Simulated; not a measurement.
# LiTaO3 (R3c): converging the G0W0 gap

Wanted: a G0W0 gap for LiTaO3 (R3c) that is converged in bands and cutoff, or an estimate of the limit.

Method: G0W0 on LDA, plane waves, PAW.

Report form: the programs' logs are mostly left out.

### Step 1. The starting structure

The structure is trigonal, space group R3c (No. 161). The conventional cell has a = 5.154 Å, b = 5.154 Å, c = 13.783 Å, α = 90.00°, β = 90.00°, γ = 120.00°. Nearest to Li lie 6 O at 2.04 to 2.31 Å. Nearest to Ta lie 6 O at 1.91 to 2.07 Å. O has 2 Ta at 1.91 to 2.07 Å and 2 Li at 2.04 to 2.31 Å nearest. Farther neighbours and most contacts between anions are not listed.

As a file:

```cif
data_structure
_symmetry_space_group_name_H-M 'R3c:H'
_symmetry_Int_Tables_number 161
_cell_length_a 5.1540
_cell_length_b 5.1540
_cell_length_c 13.7830
_cell_angle_alpha 90.000
_cell_angle_beta 90.000
_cell_angle_gamma 120.000
_cell_volume 317.08
loop_
_atom_site_label
_atom_site_type_symbol
_atom_site_symmetry_multiplicity
_atom_site_Wyckoff_symbol
_atom_site_fract_x
_atom_site_fract_y
_atom_site_fract_z
_atom_site_occupancy
Li1 Li 6 a 0.66667 0.33333 0.05253 1
Ta1 Ta 6 a 0.66667 0.33333 0.33243 1
O1 O 18 b 0.01004 0.38280 0.26353 1
```

The cell and positions come from the Crystallography Open Database and are kept as given unless a step says otherwise. Spin-orbit coupling is left out unless a step names it. The default PAW set here is soft_2. Its files were made with PBE.

### Step 2. 95 empty bands, screening to 54 eV

G0W0 replaces the xc potential by the self-energy, built once from these orbitals. Only a window of levels is corrected, while the sums run over the empty bands that the input names.

input.yaml reads:

```yaml
crystal:
  lattice:
    - [2.577, 1.4878316437, 4.5943333333]
    - [-2.577, 1.4878316437, 4.5943333333]
    - [0.0, -2.9756632874, 4.5943333333]
  atoms:
    - { symbol: Li, position: [0.2808, 0.2808, 0.2808] }
    - { symbol: Li, position: [0.7808, 0.7808, 0.7808] }
    - { symbol: Ta, position: [0.0009, 0.0009, 0.0009] }
    - { symbol: Ta, position: [0.5009, 0.5009, 0.5009] }
    - { symbol: O, position: [0.11927, 0.3637, 0.72643] }
    - { symbol: O, position: [0.72643, 0.11927, 0.3637] }
    - { symbol: O, position: [0.3637, 0.72643, 0.11927] }
    - { symbol: O, position: [0.22643, 0.8637, 0.61927] }
    - { symbol: O, position: [0.8637, 0.61927, 0.22643] }
    - { symbol: O, position: [0.61927, 0.22643, 0.8637] }
kpoints:
  mp_grid: { grid: [4, 4, 4] }
hamiltonian:
  xc: lda
scf:
  occupations: { method: fixed }
gw:
  n_empty_bands: 95
  ecut_chi: 54
  qp_bands: [v3, c3]
  qp_kpoints: band_edges
  screening: { model: contour_deformation }
```

The run is started by

```console
$ dft run input.yaml --threads 3 --pin off --max-ram 92160MiB --backend cuda --events-out ev --progress --plain --runs-dir out --devices 1 --max-vram 13GiB  # rebuilt from the run's record
```

Elapsed: 20 s, on 1 × NVIDIA H100 80GB HBM3 (shared by 6 runs) with 3 threads of AMD EPYC 7R13 (Zen 3), shared host; peak memory 1.2 GiB; 31 s of CPU time.

This step gave:

* bands summed: 129
* RPA ε∞ on this mesh (eigenvalues): 4.990, 4.990, 5.091
* plane waves in the screening matrix: 101
* q-points in the mesh: 64
* G0W0 gap on the mesh: 5.583 eV
* k of the valence top: 0, 0, 0
* k of the conduction bottom: 0, 0, 0
* starting gap on the mesh: 3.795 eV
* Z at the valence top: 0.7541
* Z at the conduction bottom: 0.8029
* least direct G0W0 gap on the computed points: 5.583 eV

The gap on the mesh goes from 3.80 eV to 5.58 eV, a correction of +1.79 eV. Between the two edge states, bare exchange in place of the xc potential would open the gap by 10.93 eV, and correlation takes back 9.15 eV.

### Step 3. 269 empty bands, screening to 108 eV

Another rung: the empty bands reach about as high as the screening cutoff, so the two stay in balance.

input.yaml, as its differences from that of step 2:

```diff
@@ -23,4 +23,4 @@
 gw:
-  n_empty_bands: 95
-  ecut_chi: 54
+  n_empty_bands: 269
+  ecut_chi: 108
   qp_bands: [v3, c3]
```

Wall time 24 s (1 × NVIDIA H100 80GB HBM3 (shared by 6 runs) with 3 threads); peak memory 1.4 GiB; 36 s of CPU time.

Numbers from this step:

```yaml
bands_summed: 303
rpa_eps_infinity_on_this_mesh_eigenvalues: 4.933, 4.933, 5.033
plane_waves_in_the_screening_matrix: 277
q_points_in_the_mesh: 64
g0w0_gap_on_the_mesh: 5.462 eV
k_of_the_valence_top: 0, 0, 0
k_of_the_conduction_bottom: 0, 0, 0
starting_gap_on_the_mesh: 3.795 eV
z_at_the_valence_top: 0.7459
z_at_the_conduction_bottom: 0.7972
least_direct_g0w0_gap_on_the_computed_points: 5.462 eV
```

Against the run with 4×4×4 mesh, 95 empty bands, screening to 54 eV, the gap moves by −0.12 eV.

### Step 4. 579 empty bands, screening to 180 eV

input.yaml, as its differences from that of step 3:

```diff
@@ -23,4 +23,4 @@
 gw:
-  n_empty_bands: 269
-  ecut_chi: 108
+  n_empty_bands: 579
+  ecut_chi: 180.0
   qp_bands: [v3, c3]
```

Wall time 72 s (1 × NVIDIA H100 80GB HBM3 (shared by 6 runs) with 3 threads); peak memory 2.1 GiB; 2.1 min of CPU time.

This step gave:

| Item | Value |
| --- | --- |
| bands summed | 613 |
| RPA ε∞ on this mesh (eigenvalues) | 4.911, 4.911, 5.009 |
| plane waves in the screening matrix | 563 |
| G0W0 gap on the mesh | 5.534 eV |
| k of the valence top | 0, 0, 0 |
| k of the conduction bottom | 0, 0, 0 |
| starting gap on the mesh | 3.795 eV |
| least direct G0W0 gap on the computed points | 5.534 eV |

Against the run with 4×4×4 mesh, 269 empty bands, screening to 108 eV, the gap moves by +0.07 eV.

### Step 5. Changing the k mesh: 2×2×2 mesh, 269 empty bands, screening to 108 eV

Only the mesh changes. It samples the long-range screening, which converges on its own terms. Bands and cutoff differ from the step before, so it is read against an earlier run that matches them.

input.yaml, as its differences from that of step 4:

```diff
@@ -17,3 +17,3 @@
 kpoints:
-  mp_grid: { grid: [4, 4, 4] }
+  mp_grid: { grid: [2, 2, 2] }
 hamiltonian:
@@ -23,4 +23,4 @@
 gw:
-  n_empty_bands: 579
-  ecut_chi: 180.0
+  n_empty_bands: 269
+  ecut_chi: 108
   qp_bands: [v3, c3]
```

Wall time 5.9 s (1 × NVIDIA H100 80GB HBM3 (shared by 6 runs) with 3 threads); peak memory 1.2 GiB; 7 s of CPU time.

This step gave:

- bands summed: 303
- RPA ε∞ on this mesh (eigenvalues): 5.165, 5.165, 5.559
- plane waves in the screening matrix: 277
- G0W0 gap on the mesh: 5.425 eV
- k of the valence top: 0, 0, 0
- k of the conduction bottom: 0, 0, 0
- starting gap on the mesh: 3.766 eV
- least direct G0W0 gap on the computed points: 5.425 eV

Against the run with 4×4×4 mesh, 269 empty bands, screening to 108 eV, the gap moves by −0.04 eV, while the start moved by −0.03 eV.

### Step 6. Changing the frequency model: 4×4×4 mesh, 579 empty bands, screening to 180 eV, plasmon pole

A plasmon pole stands in for the full frequency dependence of the screening; this run shows what that costs in accuracy. Bands and cutoff differ from the step before, so it is read against an earlier run that matches them.

input.yaml, as its differences from that of step 5:

```diff
@@ -17,3 +17,3 @@
 kpoints:
-  mp_grid: { grid: [2, 2, 2] }
+  mp_grid: { grid: [4, 4, 4] }
 hamiltonian:
@@ -23,6 +23,6 @@
 gw:
-  n_empty_bands: 269
-  ecut_chi: 108
+  n_empty_bands: 579
+  ecut_chi: 180.0
   qp_bands: [v3, c3]
   qp_kpoints: band_edges
-  screening: { model: contour_deformation }
+  screening: { model: godby_needs }
```

Wall time 71 s (1 × NVIDIA H100 80GB HBM3 (shared by 6 runs) with 3 threads); peak memory 4.2 GiB; 2.7 min of CPU time.

This step gave:

```yaml
bands_summed: 613
plasmon_pole_fit_frequency: 29.78 eV
rpa_eps_infinity_on_this_mesh_eigenvalues: 4.911, 4.911, 5.009
plane_waves_in_the_screening_matrix: 563
g0w0_gap_on_the_mesh: 5.521 eV
k_of_the_valence_top: 0, 0, 0
k_of_the_conduction_bottom: 0, 0, 0
starting_gap_on_the_mesh: 3.795 eV
least_direct_g0w0_gap_on_the_computed_points: 5.521 eV
```

Against the run with 4×4×4 mesh, 579 empty bands, screening to 180 eV, the gap moves by −0.013 eV.

### Step 7. Changing the files and raising the bands: 4×4×4 mesh, 859 empty bands, screening to 234 eV, hard PAW files

Other atomic data (hard PAW) test the pseudisation: the cutoff goes from 420 to 930 eV and the valence electrons from 68 to 96, which opens shells that were frozen. Bands and screening cutoff change too, so the step is no clean test of the files.

input.yaml, as its differences from that of step 6:

```diff
@@ -20,2 +20,3 @@
   xc: lda
+  pseudopotentials: { kind: paw, source: dft }
 scf:
@@ -23,6 +24,6 @@
 gw:
-  n_empty_bands: 579
-  ecut_chi: 180.0
+  n_empty_bands: 859
+  ecut_chi: 234.0
   qp_bands: [v3, c3]
   qp_kpoints: band_edges
-  screening: { model: godby_needs }
+  screening: { model: contour_deformation }
```

It took 2.2 min on 1 × NVIDIA H100 80GB HBM3 (shared by 6 runs) with 3 threads; peak memory 4 GiB.

This step gave:

```yaml
bands_summed: 907
rpa_eps_infinity_on_this_mesh_eigenvalues: 4.925, 4.925, 5.023
plane_waves_in_the_screening_matrix: 869
g0w0_gap_on_the_mesh: 5.600 eV
k_of_the_valence_top: 0, 0, 0
k_of_the_conduction_bottom: 0, 0, 0
starting_gap_on_the_mesh: 3.802 eV
least_direct_g0w0_gap_on_the_computed_points: 5.600 eV
```

Against the run with 4×4×4 mesh, 579 empty bands, screening to 180 eV, the gap moves by +0.07 eV.

### Step 8. Side by side

Times are wall times on 1 × NVIDIA H100 80GB HBM3 (shared by 6 runs) with 3 threads of AMD EPYC 7R13 (Zen 3), shared host, good to a factor of about two.

```
 mesh        files            frequency  bands summed  cutoff (eV)  start (eV)  G0W0 (eV)     time  host memory (GiB)
4×4×4  default PAW  contour deformation           129           54       3.795      5.583     20 s                1.2
4×4×4  default PAW  contour deformation           303          108       3.795      5.462     24 s                1.4
4×4×4  default PAW  contour deformation           613          180       3.795      5.534     72 s                2.1
2×2×2  default PAW  contour deformation           303          108       3.766      5.425    5.9 s                1.2
4×4×4  default PAW         plasmon pole           613          180       3.795      5.521     71 s                4.2
4×4×4     hard PAW  contour deformation           907          234       3.802      5.600  2.2 min                4.0
```

How the two edges are built up, in eV (the quasiparticle level is the starting level plus Σx plus Σc less Vxc):

```
      run               edge  start      Σx     Σc     Vxc     Z     QP
129 bands        valence top   7.29  -25.95   4.86  -20.98  0.75   7.19
129 bands  conduction bottom  11.09  -13.63  -4.28  -19.59  0.80  12.77
303 bands        valence top   7.29  -25.95   4.60  -20.98  0.75   6.93
303 bands  conduction bottom  11.09  -13.63  -4.67  -19.59  0.80  12.39
613 bands        valence top   7.29  -25.95   4.35  -20.98  0.74   6.68
613 bands  conduction bottom  11.09  -13.63  -4.84  -19.59  0.80  12.21
```

### Step 9. What came out

| Quantity | Value |
| --- | --- |
| 129 bands, 54 eV | 5.583 eV |
| 303 bands, 108 eV | 5.462 eV |
| 613 bands, 180 eV | 5.534 eV |
| mesh and start | 4×4×4, LDA |

**Reading.** From 129 to 613 bands the gap moves by −0.05 eV while the time grows 3.5-fold. Σc changes by −0.51 eV at the valence top and −0.56 eV at the conduction bottom, so the levels themselves move more than the gap between them. The gap turns back along the series, so no limit is drawn from it. On the 2×2×2 mesh in place of 4×4×4 the gap differs by −0.04 eV, of which −0.03 eV is already in the start. The plasmon-pole model gives −0.01 eV against contour deformation, 1 % of the correction, and saved no time in this program. With hard PAW files and 907 bands the gap is 5.60 eV. The many-body steps are scalar-relativistic: spin-orbit coupling is not in them.

[Paths, hosts, dates, memory and timing lines, banners, echoed tables and standing remarks are left out of the program output.]

[Logs are printed without paths, hosts, clocks, repeated set-up lines and the standing remarks that a program may print on its own settings, such as how far it seeks lower states.]

[Runs of the session that timed out or met a known fault of the program may be left out.]

[Cells called generated may have been cut or substituted from an entry of the Crystallography Open Database or the Materials Project.]

[Hosts, paths, dates, database ids (printed as entryN), source tags and the programs' standing remarks are cut or masked in the printed files.]
